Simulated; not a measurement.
# Angle-resolved view of bilayer T-SnS2, part 3 of 3

Wanted: the bands by layer, the work function or ionisation potential, and valence spectra of bilayer T-SnS2.

DFT, PBEsol, plane-wave PAW, default files, scalar-relativistic (the session's first sound run).

So far, gap on the k-mesh (eV): step 3 (relaxing the atoms) 1.46.

## (4) Layer-resolved bands, DOS and potential (continued)

Regions along c: top from 13.9 to 20.2 Å, middle from 9.9 to 13.9 Å.

States with weight above 0.08 nearest the zero at K of the zone, within the window kept, -7.2 to 6.2 eV (levels that the program groups as degenerate share a row):

```
E (eV)  weight, total  weight, top  weight, middle
 -7.13           1.00         0.37            0.25
 -4.08           2.00         0.56            0.87
 -3.62           2.00         0.72            0.57
 -3.58           1.00         0.27            0.45
 -3.24           1.00         0.28            0.43
 -1.24           2.00         0.64            0.72
 -0.41           2.00         0.57            0.85
  2.14           1.00         0.30            0.40
  2.94           1.00         0.32            0.35
  5.61           2.00         0.71            0.57
```

States with weight above 0.08 nearest the zero at Γ of the zone, within the window kept, -7.2 to 6.2 eV (levels that the program groups as degenerate share a row):

```csv
E (eV),"weight, total","weight, top","weight, middle"
-1.57,1.00,0.31,0.38
-0.69,2.00,0.40,1.21
-0.58,2.00,0.63,0.74
-0.34,1.00,0.32,0.37
-0.28,2.00,0.74,0.52
-0.16,2.00,0.53,0.95
2.17,1.00,0.34,0.33
2.94,1.00,0.34,0.31
3.61,1.00,0.28,0.44
3.67,1.00,0.33,0.33
```

States with weight above 0.08 nearest the zero at M of the zone, within the window kept, -7.2 to 6.2 eV (levels that the program groups as degenerate share a row):

| E (eV) | weight, total | weight, top | weight, middle |
| --- | --- | --- | --- |
| -2.65 | 1.00 | 0.28 | 0.44 |
| -2.52 | 1.00 | 0.29 | 0.42 |
| -2.36 | 1.00 | 0.34 | 0.33 |
| -1.94 | 1.00 | 0.35 | 0.31 |
| -0.92 | 1.00 | 0.29 | 0.42 |
| -0.60 | 1.00 | 0.34 | 0.33 |
| -0.57 | 1.00 | 0.29 | 0.42 |
| -0.25 | 1.00 | 0.26 | 0.48 |
| 1.44 | 1.00 | 0.32 | 0.35 |
| 1.63 | 1.00 | 0.34 | 0.32 |

The largest force component on a free atom is 0.073 eV/Å. The relaxation held a dispersion term that this run leaves out, so the two needn't agree; the term doesn't enter the levels.

## (5) With spin–orbit coupling

This step: DFT, PBEsol, plane-wave PAW, default files, with spin-orbit coupling.

Spin–orbit coupling splits and shifts levels of heavy atoms, so the bands are solved again with spinors.

Input file input.yaml:

```yaml
crystal:
  lattice:
    - [3.6389999998, 0.0, 0.0]
    - [-1.8194999999, 3.1514664442, 0.0]
    - [0.0, 0.0, 23.802]
  atoms:
    - { symbol: S, position: [0.3333333333, 0.6666666667, 0.6787352605] }
    - { symbol: Sn, position: [0.0, 0.0, 0.6168354801] }
    - { symbol: S, position: [0.6666666667, 0.3333333333, 0.5549692832] }
    - { symbol: S, position: [0.3333333333, 0.6666666667, 0.4450307168] }
    - { symbol: Sn, position: [0.0, 0.0, 0.3831645199] }
    - { symbol: S, position: [0.6666666667, 0.3333333333, 0.3212647395] }
kpoints:
  mp_grid: { grid: [12, 12, 1] }
  band_path:
    path:
      - [0.3333333333333, 0.3333333333333, 0.0]
      - [0.0, 0.0, 0.0]
      - [0.5, 0.0, 0.0]
      - [0.3333333333333, 0.3333333333333, 0.0]
    npoints: 20
scf:
  occupations: { method: fermi_dirac, width: 0.02 }
  n_extra_bands: 18
hamiltonian:
  xc: pbesol
  pseudopotentials: { kind: paw_fr }
output:
  forces: true
  write_potential: true
  volumetric_format: []
  fatbands: true
magnetization:
  noncollinear: true
  spin_orbit: true
```

Launch:

```console
$ dft run input.yaml --threads 4 --pin off --max-ram 10240MiB --backend cpu --events-out ev --progress --plain --runs-dir out
```

Numbers of over 12 decimals in the logs are rounded to 6 here.

The program printed:

```text
[...]
non-collinear run that drives no moment, with spin-orbit: no starting moment large enough to seed its density (crystal.atoms[].spin), no starting occupations that ask for one, no magnetisation constraint and no magnetic field, so the semilocal B_xc is pinned to zero
Crystal: 6 atoms, lattice volume = 272.966 Å³
Basis set: ecut = 420 eV, 5239 PW (Γ), exchange–correlation on 50×50×320 points (8 copies of the dense FFT grid, shifted against one another)
Bands: 70, of which v1, the nominal top of the filled ones, is band 52 counted from 1 (51 counted from 0)
Symmetry: 12 space group operations + 12 with time reversal
[...]
k-points: 19 of 144
Projection manifold: j_resolved (fully-relativistic pseudo-atomic orbitals)
[...]
SCF iter   1: F=—  HF=-15446.707298 eV  |F-HF|=—  |Δ(HF+E_count)|=         —  Δρ=2.79e-2  dr2=2.92e0  dr2_m=0.00e0 (ungated)  ethr=3.10e-3  |M|=0.00e0 ∫|m|=0.00e0 μB  |m|>n=0.0e0 m-floor=0.0e0 τ_xc=0.0e0  β_m=0.30  ⟨swp⟩=8.9  Hψ=3791  notcnv=0  defer=44
[...]
spin=Noncollinear: Resta preconditioning applied to the charge; magnetization (m_x, m_y, m_z) channels mix plain (no charge-response kernel on spin).
SCF iter   2: F=—  HF=-15446.005120 eV  |F-HF|=—  |Δ(HF+E_count)|=   7.02e-1  Δρ=1.73e-2  dr2=7.98e-1  dr2_m=0.00e0 (ungated)  ethr=3.10e-3  |M|=0.00e0 ∫|m|=0.00e0 μB  |m|>n=0.0e0 m-floor=0.0e0 τ_xc=0.0e0  β_m=0.46  ⟨swp⟩=2.8  Hψ=1077  notcnv=0  defer=258
[...]
SCF iter   8: F=-15445.804011 eV  HF=-15445.804011 eV  |F-HF|=2.12e-8  |Δ(HF+E_count)|=   1.76e-6  Δρ=5.53e-6  dr2=7.27e-8  dr2_m=0.00e0 (ungated)  ethr=1.92e-10  |M|=0.00e0 ∫|m|=0.00e0 μB  |m|>n=0.0e0 m-floor=0.0e0 τ_xc=0.0e0  ⟨swp⟩=20.9  Hψ=7009  notcnv=0
SCF 1 converged in 8 iterations: F = -15445.804011 eV  dr2 = 7.27e-8
[...]
SCF converged after 8 iterations
Magnetization: |M| = 0.0000 μB,  M = (+0.0000, +0.0000, +0.0000) μB
Absolute magnetization: 0.0000 μB (∫|m|)
  site 0: m = (+0.0000, +0.0000, +0.0000) μB, |m| = 0.0000 μB  (R = 1.06 Å)
  site 1: m = (+0.0000, +0.0000, +0.0000) μB, |m| = 0.0000 μB  (R = 1.06 Å)
  site 2: m = (+0.0000, +0.0000, +0.0000) μB, |m| = 0.0000 μB  (R = 1.06 Å)
  site 3: m = (+0.0000, +0.0000, +0.0000) μB, |m| = 0.0000 μB  (R = 1.06 Å)
  site 4: m = (+0.0000, +0.0000, +0.0000) μB, |m| = 0.0000 μB  (R = 1.06 Å)
  site 5: m = (+0.0000, +0.0000, +0.0000) μB, |m| = 0.0000 μB  (R = 1.06 Å)
Free energy (F): -15445.804011 eV
[...]
Internal energy: -15445.804011 eV  (E = F + TS)
E sigma→0 (E₀):  -15445.804011 eV
Fermi energy:    0.583040 eV
[...]
--- Forces (eV/Å), atoms counted from 1 ---
  atom   1  S      0.00000000     0.00000000     0.04045689
  atom   2  Sn    -0.00000000    -0.00000000     0.07252339
  atom   3  S      0.00000000    -0.00000000     0.04183070
  atom   4  S      0.00000000     0.00000000    -0.04183070
  atom   5  Sn     0.00000000     0.00000000    -0.07252339
  atom   6  S      0.00000000    -0.00000000    -0.04045689
  max |Σ_I F_I| component: 2.78e-17 eV/Å
--- Band table (eV; the first three rows and the last of 19) ---
  k-point 0: bands = [... 48 lower, -0.3392, -0.3392, -0.2930, -0.2930, 2.0144, 2.0144, 2.7859, 2.7859, ... 14 higher]
  k-point 1: bands = [... 48 lower, -0.3344, -0.3344, -0.2341, -0.2341, 2.4176, 2.4176, 2.8548, 2.8548, ... 14 higher]
  k-point 2: bands = [... 48 lower, -0.2846, -0.2846, -0.1893, -0.1893, 2.5748, 2.5748, 2.8795, 2.8795, ... 14 higher]
  k-point 18: bands = [... 48 lower, -0.5760, -0.5760, -0.5638, -0.5638, 1.9879, 1.9879, 2.7865, 2.7865, ... 14 higher]
```

Elapsed: 58 s, on 4 threads of Intel Xeon Platinum 8559C (Emerald Rapids), shared host; peak memory 1.9 GiB; 3.7 min of CPU time.

This step gave:

* free energy: -15445.8040 eV
* Fermi energy: 0.5830 eV
* gap on the k-mesh: 1.443 eV
* gap on the path: 1.418 eV
* least direct gap on the path: 1.694 eV
* valence top on path: 0.0247 eV
* ionisation potential, upper face: 6.620 eV
* upper vacuum level less the lowest empty level (Kohn–Sham affinity): 5.202 eV
* ionisation potential, lower face: 6.620 eV

The electronic bands at the labelled points (eV, zero at the valence-band maximum; v1 is the highest filled band, c1 the lowest empty one):

```
  point     v4     v3     v2     v1    c1    c2    c3    c4
      K  -0.42  -0.42  -0.41  -0.41  2.14  2.14  2.94  2.94
halfway  -0.56  -0.56  -0.02  -0.02  2.80  2.80  2.80  2.80
      Γ  -0.18  -0.18  -0.14  -0.14  2.17  2.17  2.94  2.94
halfway  -0.19  -0.19  -0.08  -0.08  2.25  2.25  2.71  2.71
      M  -0.56  -0.56  -0.25  -0.25  1.44  1.44  1.64  1.64
halfway  -0.60  -0.60  -0.33  -0.33  2.16  2.16  2.35  2.35
      K  -0.42  -0.42  -0.41  -0.41  2.14  2.14  2.94  2.94
```

The two runs compared:

```csv
quantity,this run,base run,difference
"ionisation potential, upper face (eV)",6.6201,6.6235,-0.00340
upper vacuum level less the lowest empty level (Kohn–Sham affinity) (eV),5.2023,5.2085,-0.00620
gap on the path (eV),1.4182,1.415,0.00320
gap on the k-mesh (eV),1.4429,1.4402,0.00268
```

The path shows an indirect gap of 1.42 eV (valence top between K and Γ, conduction bottom at M). The least direct gap is 1.70 eV.

## (6) What came out

| Item | Value |
| --- | --- |
| ionisation potential | 6.62 eV |
| electron affinity (Kohn–Sham) | 5.21 eV |

In words: The valence top of bilayer T-SnS2 lies 6.62 eV below the vacuum and the lowest empty level 5.21 eV without spin–orbit coupling (6.62 and 5.20 eV with it). The gap on the path is indirect, from a point between K and Γ to M; with spin–orbit coupling it is indirect, from a point between K and Γ to M, 1.42 eV. At 21.2 eV the valence spectrum has its highest listed peaks within 9.65 eV at 0.5 eV (S 3p) and 2.4 eV (S 3p). At 1486.7 eV the valence spectrum has its highest listed peaks within 13 eV at 0.5 eV (S 3p), 2.5 eV (S 3p), 6.7 eV (mixed, Sn 5s leading) and 11.4 eV (S 3s), and the deeper Sn 4d line at 20.8 eV is higher still (without the spin–orbit splitting that a measurement shows). The shell named is the one with most of the intensity, cross sections included, not always the one with most states there. In the main run, from 1486.7 eV towards hard X-rays the S 3s share grows by 17 points, as its cross section falls more slowly with photon energy than those of the shells it gains on. With spin-orbit coupling on, the ionisation potential stays within 0.02 eV. The in-plane lattice is the parent's, not this functional's own, and band edges are sensitive to such strain. Where the k-mesh misses a band edge that the path finds, ionisation potential and affinity are moved to the path's edges (steps: bands and soc). Semilocal functionals put filled localised shells such as Sn 4d too near the top of the filled states. The affinity uses the Kohn–Sham gap, which is too small, so the true affinity is lower and the true ionisation potential usually higher.

[Logs are printed without paths, hosts, clocks, repeated set-up lines and the standing remarks that a program may print on its own settings, such as how far it seeks lower states.]

[Hosts, paths, dates, database ids (printed as entryN), source tags and the programs' standing remarks are cut or masked in the printed files.]

[Maps of the electrostatic potential energy from the program leave out the sawtooth potential of an applied field or a dipole correction, so their vacuum need not be flat; work functions include it.]
